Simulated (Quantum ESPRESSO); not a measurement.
# SrCl2 (Fm-3m): functionals and potentials for phonons, part 2 of 4

How much do the vibrations of SrCl2 (Fm-3m) move from one level of theory to another?

Quantum ESPRESSO 7.5; DFT LDA, scalar-relativistic, plane waves, PseudoDojo norm-conserving pseudopotentials.

So far. Step 2 (A first look): A gap of 4.9 eV opens on this mesh, so the crystal is taken as an insulator; the start stands at -2.9 GPa. Step 4 (Self-consistent run for the response): The cell stands at -0.0030 GPa, close enough for phonons.

## Step 5: Zone-centre response

At q = 0 one unit cell holds all displacements; symmetry groups them into irreducible representations that are solved one by one. The response to a field gives ε∞ and the Born charges, which polar modes need.

The input, ph.in:

```
phonons
 &inputph
    prefix='x',
    outdir='./tmp',
    fildyn='g.dyn',
    tr2_ph=1.0d-18,
    epsil=.true.,
 /
0.000000000000 0.000000000000 0.000000000000
```

Launch:

```
$ OMP_NUM_THREADS=1 mpirun -n 4 ph.x -nk 4 -in ph.in > ph.out
```

Output:

```text
[banners, grids, parts of the stress and lines that vanish by symmetry left out]
[banner, memory and clock lines left out]
Program PHONON v.7.5

     ./tmp/x.save/

     IMPORTANT: XC functional enforced from input :
     Exchange-correlation= PW
                           (   1   4   0   0   0   0   0)
     Any further DFT definition will be discarded
     Please, verify this is what you really want

     G-vector sticks info

     Reading collected, re-writing distributed wavefunctions in ./tmp/

     Number and degeneracy of irreps per q-point
       N         xq(1)         xq(2)         xq(3)   N irreps
       1   0.000000000   0.000000000   0.000000000       3
        3   3   3

     Calculation of q =    0.0000000   0.0000000   0.0000000

     phonons

     bravais-lattice index     =            0
     lattice parameter (alat)  =       9.0849  a.u.
     unit-cell volume          =     530.2128 (a.u.)^3
     number of atoms/cell      =            3
     number of atomic types    =            2
     kinetic-energy cut-off    =      68.0000  Ry
     charge density cut-off    =     272.0000  Ry
     convergence threshold     =      1.0E-18
     beta                      =       0.7000
     number of iterations used =            4
     Exchange-correlation= PW
                           (   1   4   0   0   0   0   0)

     celldm(1)=    9.08493  celldm(2)=    0.00000  celldm(3)=    0.00000
     celldm(4)=    0.00000  celldm(5)=    0.00000  celldm(6)=    0.00000

     crystal axes: (cart. coord. in units of alat)
               a(1) = (  0.0000  0.7071  0.7071 )
               a(2) = (  0.7071  0.0000  0.7071 )
               a(3) = (  0.7071  0.7071  0.0000 )

     reciprocal axes: (cart. coord. in units 2 pi/alat)
               b(1) = ( -0.7071  0.7071  0.7071 )
               b(2) = (  0.7071 -0.7071  0.7071 )
               b(3) = (  0.7071  0.7071 -0.7071 )

     Atoms inside the unit cell:

     Cartesian axes

     site n.  atom      mass           positions (alat units)
        1  Sr     87.6200   tau(    1) = (    0.00000    0.00000    0.00000  )
        2  Cl     35.4500   tau(    2) = (    0.35355    0.35355    0.35355  )
        3  Cl     35.4500   tau(    3) = (    1.06066    1.06066    1.06066  )

     Computing dynamical matrix for
                    q = (   0.0000000   0.0000000   0.0000000 )

     49 Sym.Ops. (with q -> -q+G )

     G cutoff =  568.6600  (  39957 G-vectors)     FFT grid: ( 48, 48, 48)
     number of k points=    16
                       cart. coord. in units 2pi/alat
        k(    1) = (   0.0000000   0.0000000   0.0000000), wk =   0.0092593
        k(    2) = (   0.1178511   0.1178511  -0.1178511), wk =   0.0740741
        k(    3) = (   0.2357023   0.2357023  -0.2357023), wk =   0.0740741
        [... further k-points left out ...]

     PseudoPot. # 1 for Sr read from file:
     ./pseudo/Sr.upf
     Pseudo is Norm-conserving + core correction, Zval = 10.0
     Using radial grid of 1812 points,  6 beta functions with:
                l(1) =   0
                l(2) =   0
                l(3) =   1
                l(4) =   1
                l(5) =   2
                l(6) =   2

     PseudoPot. # 2 for Cl read from file:
     ./pseudo/Cl.upf
     Pseudo is Norm-conserving + core correction, Zval =  7.0
     Using radial grid of 1016 points,  6 beta functions with:
                l(1) =   0
                l(2) =   0
                l(3) =   1
                l(4) =   1
                l(5) =   2
                l(6) =   2

     Mode symmetry, O_h (m-3m)  point group:

     Electric field:
     Dielectric constant
     Born effective charges as d Force / d E

     Atomic displacements:
     There are    3 irreducible representations

     Representation     1      3 modes -  To be done

     Representation     2      3 modes -  To be done

     Representation     3      3 modes -  To be done

     Alpha used in Ewald sum =   2.6000

     Electric Fields Calculation

      iter #   1   av.it.:   6.6
      thresh= 1.000E-02 alpha_mix =  0.700 |ddv_scf|^2 =  9.637E-08

      iter #   2   av.it.:  12.5
      thresh= 3.104E-05 alpha_mix =  0.700 |ddv_scf|^2 =  1.156E-08

      iter #   3   av.it.:  12.3
      thresh= 1.075E-05 alpha_mix =  0.700 |ddv_scf|^2 =  1.531E-10

      iter #   4   av.it.:  12.3
      thresh= 1.237E-06 alpha_mix =  0.700 |ddv_scf|^2 =  8.757E-12

      iter #   5   av.it.:  12.3
      thresh= 2.959E-07 alpha_mix =  0.700 |ddv_scf|^2 =  2.191E-13

      iter #   6   av.it.:  11.8
      thresh= 4.681E-08 alpha_mix =  0.700 |ddv_scf|^2 =  2.317E-16

      iter #   7   av.it.:  12.5
      thresh= 1.522E-09 alpha_mix =  0.700 |ddv_scf|^2 =  8.924E-18

      iter #   8   av.it.:  12.6
      thresh= 2.987E-10 alpha_mix =  0.700 |ddv_scf|^2 =  3.598E-20

     End of electric fields calculation

          Dielectric constant in cartesian axis

          (       3.131718064      -0.000000000      -0.000000000 )
          (      -0.000000000       3.131718064       0.000000000 )
          (      -0.000000000       0.000000000       3.131718064 )

          Effective charges (d Force / dE) in cartesian axis without acoustic sum rule applied (asr)

           atom    1  Sr    Mean Z*:        2.48849
      Ex  (        2.48849        0.00000        0.00000 )
      Ey  (       -0.00000        2.48849       -0.00000 )
      Ez  (        0.00000       -0.00000        2.48849 )
           atom    2  Cl    Mean Z*:       -1.24507
      Ex  (       -1.24507        0.00000        0.00000 )
      Ey  (        0.00000       -1.24507       -0.00000 )
      Ez  (        0.00000        0.00000       -1.24507 )
           atom    3  Cl    Mean Z*:       -1.24507
      Ex  (       -1.24507        0.00000       -0.00000 )
      Ey  (        0.00000       -1.24507        0.00000 )
      Ez  (       -0.00000        0.00000       -1.24507 )

          Effective charges Sum: Mean:       -0.00166
             -0.00166        0.00000        0.00000
              0.00000       -0.00166        0.00000
              0.00000        0.00000       -0.00166

          Effective charges (d Force / dE) in cartesian axis with asr applied:
           atom    1  Sr    Mean Z*:        2.48904
      E*x (        2.48904       -0.00000        0.00000 )
      E*y (       -0.00000        2.48904       -0.00000 )
      E*z (        0.00000       -0.00000        2.48904 )
           atom    2  Cl    Mean Z*:       -1.24452
      E*x (       -1.24452       -0.00000        0.00000 )
      E*y (        0.00000       -1.24452       -0.00000 )
      E*z (        0.00000       -0.00000       -1.24452 )
           atom    3  Cl    Mean Z*:       -1.24452
      E*x (       -1.24452        0.00000       -0.00000 )
      E*y (        0.00000       -1.24452        0.00000 )
      E*z (       -0.00000        0.00000       -1.24452 )

     Representation #   1 modes #   1   2   3

     Self-consistent Calculation

      iter #   1   av.it.:   6.5
      thresh= 1.000E-02 alpha_mix =  0.700 |ddv_scf|^2 =  3.002E-07

      iter #   2   av.it.:  12.6
      thresh= 5.479E-05 alpha_mix =  0.700 |ddv_scf|^2 =  8.227E-08

      iter #   3   av.it.:  11.8
      thresh= 2.868E-05 alpha_mix =  0.700 |ddv_scf|^2 =  2.294E-10

      iter #   4   av.it.:  11.9
      thresh= 1.515E-06 alpha_mix =  0.700 |ddv_scf|^2 =  3.010E-12

      iter #   5   av.it.:  12.0
      thresh= 1.735E-07 alpha_mix =  0.700 |ddv_scf|^2 =  1.026E-14

      iter #   6   av.it.:  12.1
      thresh= 1.013E-08 alpha_mix =  0.700 |ddv_scf|^2 =  2.195E-17

[...]
End of self-consistent calculation

     Convergence has been achieved

     Representation #   2 modes #   4   5   6

     Self-consistent Calculation

[...]
End of self-consistent calculation

     Convergence has been achieved

     Representation #   3 modes #   7   8   9

     Self-consistent Calculation

[...]
iter #   2   av.it.:  12.7
      thresh= 5.415E-05 alpha_mix =  0.700 |ddv_scf|^2 =  3.663E-08

      iter #   3   av.it.:  12.7
      thresh= 1.914E-05 alpha_mix =  0.700 |ddv_scf|^2 =  3.443E-10

      iter #   4   av.it.:  12.8
      thresh= 1.856E-06 alpha_mix =  0.700 |ddv_scf|^2 =  1.191E-11

      iter #   5   av.it.:  12.8
      thresh= 3.452E-07 alpha_mix =  0.700 |ddv_scf|^2 =  2.559E-13

      iter #   6   av.it.:  12.8
      thresh= 5.059E-08 alpha_mix =  0.700 |ddv_scf|^2 =  6.369E-16

      iter #   7   av.it.:  12.8
      thresh= 2.524E-09 alpha_mix =  0.700 |ddv_scf|^2 =  1.024E-17

      iter #   8   av.it.:  12.7
      thresh= 3.201E-10 alpha_mix =  0.700 |ddv_scf|^2 =  1.818E-19

     End of self-consistent calculation

     Convergence has been achieved

     Number of q in the star =    1
     List of q in the star:
          1   0.000000000   0.000000000   0.000000000

          Dielectric constant in cartesian axis

          (       3.131718064      -0.000000000      -0.000000000 )
          (      -0.000000000       3.131718064       0.000000000 )
          (      -0.000000000       0.000000000       3.131718064 )

          Effective charges (d Force / dE) in cartesian axis without acoustic sum rule applied (asr)

           atom    1  Sr    Mean Z*:        2.48849
      Ex  (        2.48849        0.00000        0.00000 )
      Ey  (       -0.00000        2.48849       -0.00000 )
      Ez  (        0.00000       -0.00000        2.48849 )
           atom    2  Cl    Mean Z*:       -1.24507
      Ex  (       -1.24507        0.00000        0.00000 )
      Ey  (        0.00000       -1.24507       -0.00000 )
      Ez  (        0.00000        0.00000       -1.24507 )
           atom    3  Cl    Mean Z*:       -1.24507
      Ex  (       -1.24507        0.00000       -0.00000 )
      Ey  (        0.00000       -1.24507        0.00000 )
      Ez  (       -0.00000        0.00000       -1.24507 )

          Effective charges Sum: Mean:       -0.00166
             -0.00166        0.00000        0.00000
              0.00000       -0.00166        0.00000
              0.00000        0.00000       -0.00166

          Effective charges (d Force / dE) in cartesian axis with asr applied:
           atom    1  Sr    Mean Z*:        2.48904
      E*x (        2.48904       -0.00000        0.00000 )
      E*y (       -0.00000        2.48904       -0.00000 )
      E*z (        0.00000       -0.00000        2.48904 )
           atom    2  Cl    Mean Z*:       -1.24452
      E*x (       -1.24452       -0.00000        0.00000 )
      E*y (        0.00000       -1.24452       -0.00000 )
      E*z (        0.00000       -0.00000       -1.24452 )
           atom    3  Cl    Mean Z*:       -1.24452
      E*x (       -1.24452        0.00000       -0.00000 )
      E*y (        0.00000       -1.24452        0.00000 )
      E*z (       -0.00000        0.00000       -1.24452 )

     Diagonalizing the dynamical matrix

     q = (    0.000000000   0.000000000   0.000000000 )

 **************************************************************************
     freq (    1) =       0.011613 [THz] =       0.387374 [cm-1]
     freq (    2) =       0.011613 [THz] =       0.387374 [cm-1]
     freq (    3) =       0.011613 [THz] =       0.387374 [cm-1]
     freq (    4) =       4.657866 [THz] =     155.369674 [cm-1]
     freq (    5) =       4.657866 [THz] =     155.369674 [cm-1]
     freq (    6) =       4.657866 [THz] =     155.369674 [cm-1]
     freq (    7) =       5.743537 [THz] =     191.583765 [cm-1]
     freq (    8) =       5.743537 [THz] =     191.583765 [cm-1]
     freq (    9) =       5.743537 [THz] =     191.583765 [cm-1]
 **************************************************************************

     Mode symmetry, O_h (m-3m)  point group:

     freq (   1-   3) =          0.4  [cm-1]   --> T_1u G_15  G_4- I
     freq (   4-   6) =        155.4  [cm-1]   --> T_1u G_15  G_4- I
     freq (   7-   9) =        191.6  [cm-1]   --> T_2g G_25' G_5+ R
```

Wall time 3.3 min (4 MPI ranks of Intel Xeon at 2.70GHz, shared host).

This step gave:

```yaml
miss_of_the_charge_sum_rule: 0.001650 e
largest_acoustic_frequency_at_the_zone_centre_before_the_sum_rule: 0.39 cm⁻¹
highest_optical_zone_centre_mode_no_lo_to_term: 191.6 cm⁻¹
lowest_optical_zone_centre_mode: 155.4 cm⁻¹
mean_high_frequency_dielectric_constant: 3.132
largest_born_charge_in_size_third_of_the_trace: 2.489 e
```

Born charge (rows field, columns displacement), before the sum rule (e), principal values of the symmetric part by kind of site:

```
atom  atoms with these values    low  middle   high   mean
 Sr1                        1   2.49    2.49   2.49   2.49
 Cl2                        2  -1.25   -1.25  -1.25  -1.25
```

In full for Cl2:

```
-1.25  0.00  0.00
 0.00 -1.25  0.00
 0.00  0.00 -1.25
```

High-frequency dielectric tensor:

```
3.13 0.00 0.00
0.00 3.13 0.00
0.00 0.00 3.13
```

The acoustic modes at Γ come out as far as 0.4 cm⁻¹ from zero, where they should vanish, a small numerical error; the Born charges miss their sum rule by 0.0016 e, which is good.

## Step 6: Modes with the sum rule

A rigid shift of the crystal must cost nothing, but grids and finite bases break this; the acoustic sum rule is imposed before the matrix is diagonalised again. With Born charges the intensities follow, and the static dielectric tensor.

The input, dynmat.in:

```
 &input
    fildyn='g.dyn',
    asr='simple',
    fileig='dynmat.eig',
    lperm=.true.,
 /
```

Launch:

```
$ dynmat.x -in dynmat.in > dynmat.out
```

Output:

```text
[banner, memory and clock lines left out]
Program DYNMAT v.7.5

     Reading Dynamical Matrix from file g.dyn
     ...Force constants read
     ...epsilon and Z* read
     A direction for q was not specified:TO-LO splitting will be absent

     Polarizability (A^3 units)
     multiply by 0.584600 for Clausius-Mossotti correction
        13.328262   -0.000000   -0.000000
        -0.000000   13.328262    0.000000
        -0.000000    0.000000   13.328262

     IR activities are in (D/A)^2/amu units

# mode   [cm-1]    [THz]      IR
    1     -0.00   -0.0000    0.0000
    2      0.00    0.0000    0.0000
    3      0.00    0.0000    0.0000
    4    155.37    4.6578    3.6473
    5    155.37    4.6578    3.6473
    6    155.37    4.6578    3.6473
    7    191.58    5.7435    0.0000
    8    191.58    5.7435    0.0000
    9    191.58    5.7435    0.0000

Electronic dielectric permittivity tensor (relative, adimensional)
         3.131718   -0.000000   -0.000000
        -0.000000    3.131718    0.000000
        -0.000000    0.000000    3.131718

 ... with zone-center polar mode contributions
         7.233176    0.000000    0.000000
         0.000000    7.233176    0.000000
         0.000000   -0.000000    7.233176

[end of the log left out, with the tail of the file of modes that dynmat.x writes under the same name]
```

It took 0.74 s on 1 thread.

Numbers from this step:

* mean static dielectric constant: 7.233

Unit eigenvectors of the mass-weighted matrix after the sum rule; no LO-TO term. Modes at Γ, with each element's share of the kinetic energy:

```
mode  frequency (cm⁻¹)  symmetry  Sr %  Cl %
   1               0.0  acoustic    55    45
   2               0.0  acoustic    55    45
   3               0.0  acoustic    55    45
   4             155.4       T1u    45    55
   5             155.4       T1u    45    55
   6             155.4       T1u    45    55
   7             191.6       T2g     0   100
   8             191.6       T2g     0   100
   9             191.6       T2g     0   100
```

Displacements in mode 6 (155.4 cm⁻¹), the largest set to 1:
```
Sr1  0.81 -0.54  0.29
Cl2 -1.00  0.66 -0.36
Cl3 -1.00  0.66 -0.36
```

Displacements in mode 9 (191.6 cm⁻¹), the largest set to 1:
```
Sr1  0.00  0.00  0.00
Cl2  0.11 -0.26  1.00
Cl3 -0.11  0.26 -1.00
```

Degenerate modes summed, no LO-TO term. Lines of the infrared spectrum (strongest = 100):

```
position (cm⁻¹)  lines merged  label  IR intensity, relative
            155             3    T1u                     100
            192             3    T2g                     0.0
```

Static dielectric tensor (ions relaxed, fixed cell):

```
7.23 0.00 0.00
0.00 7.23 0.00
0.00 0.00 7.23
```

The rule moves no optical mode by more than 0.1 cm⁻¹.

## Step 7: Modes along a direction of q (1 0 0)

A longitudinal polar mode sets up a macroscopic field that stiffens it; the term hangs on the direction from which q goes to zero.

The input, dynmat.in:

```
 &input
    fildyn='g.dyn',
    asr='simple',
    fileig='dynmat.eig',
    q(1)=1.0,
    q(2)=0.0,
    q(3)=0.0,
 /
```

Launch:

```
$ dynmat.x -in dynmat.in > dynmat.out
```

Output:

```text
[banner, memory and clock lines left out]
Program DYNMAT v.7.5

     Reading Dynamical Matrix from file g.dyn
     ...Force constants read
     ...epsilon and Z* read

     Polarizability (A^3 units)
     multiply by 0.584600 for Clausius-Mossotti correction
        13.328262   -0.000000   -0.000000
        -0.000000   13.328262    0.000000
        -0.000000    0.000000   13.328262

     IR activities are in (D/A)^2/amu units

# mode   [cm-1]    [THz]      IR
    1     -0.00   -0.0000    0.0000
    2      0.00    0.0000    0.0000
    3      0.00    0.0000    0.0000
    4    155.37    4.6578    3.6473
    5    155.37    4.6578    3.6473
    6    191.58    5.7435    0.0000
    7    191.58    5.7435    0.0000
    8    191.58    5.7435    0.0000
    9    236.12    7.0788    3.6473

[end of the log left out, with the tail of the file of modes that dynmat.x writes under the same name]
```

Elapsed: 0.67 s, on 1 thread.

This step gave:

```yaml
highest_mode_moved_by_the_lo_to_term: 236.1 cm⁻¹
```

Zone-centre frequencies as printed; negative means imaginary. Modes:

```
mode  frequency (cm⁻¹)
   1                 0
   2                 0
   3                 0
   4             155.4
   5             155.4
   6             191.6
   7             191.6
   8             191.6
   9             236.1
```

The field moves one mode, from 155 to 236 cm⁻¹; the others stay.

(Part 2 of 4 ends here.)

[Host names and launcher messages were left out of these logs when they were recorded.]

[Logs are printed without paths, hosts, clocks, repeated set-up lines and the standing remarks that a program may print on its own settings, such as how far it seeks lower states.]

[Hosts, paths, dates, database ids (printed as entryN), source tags and the programs' standing remarks are cut or masked in the printed files.]
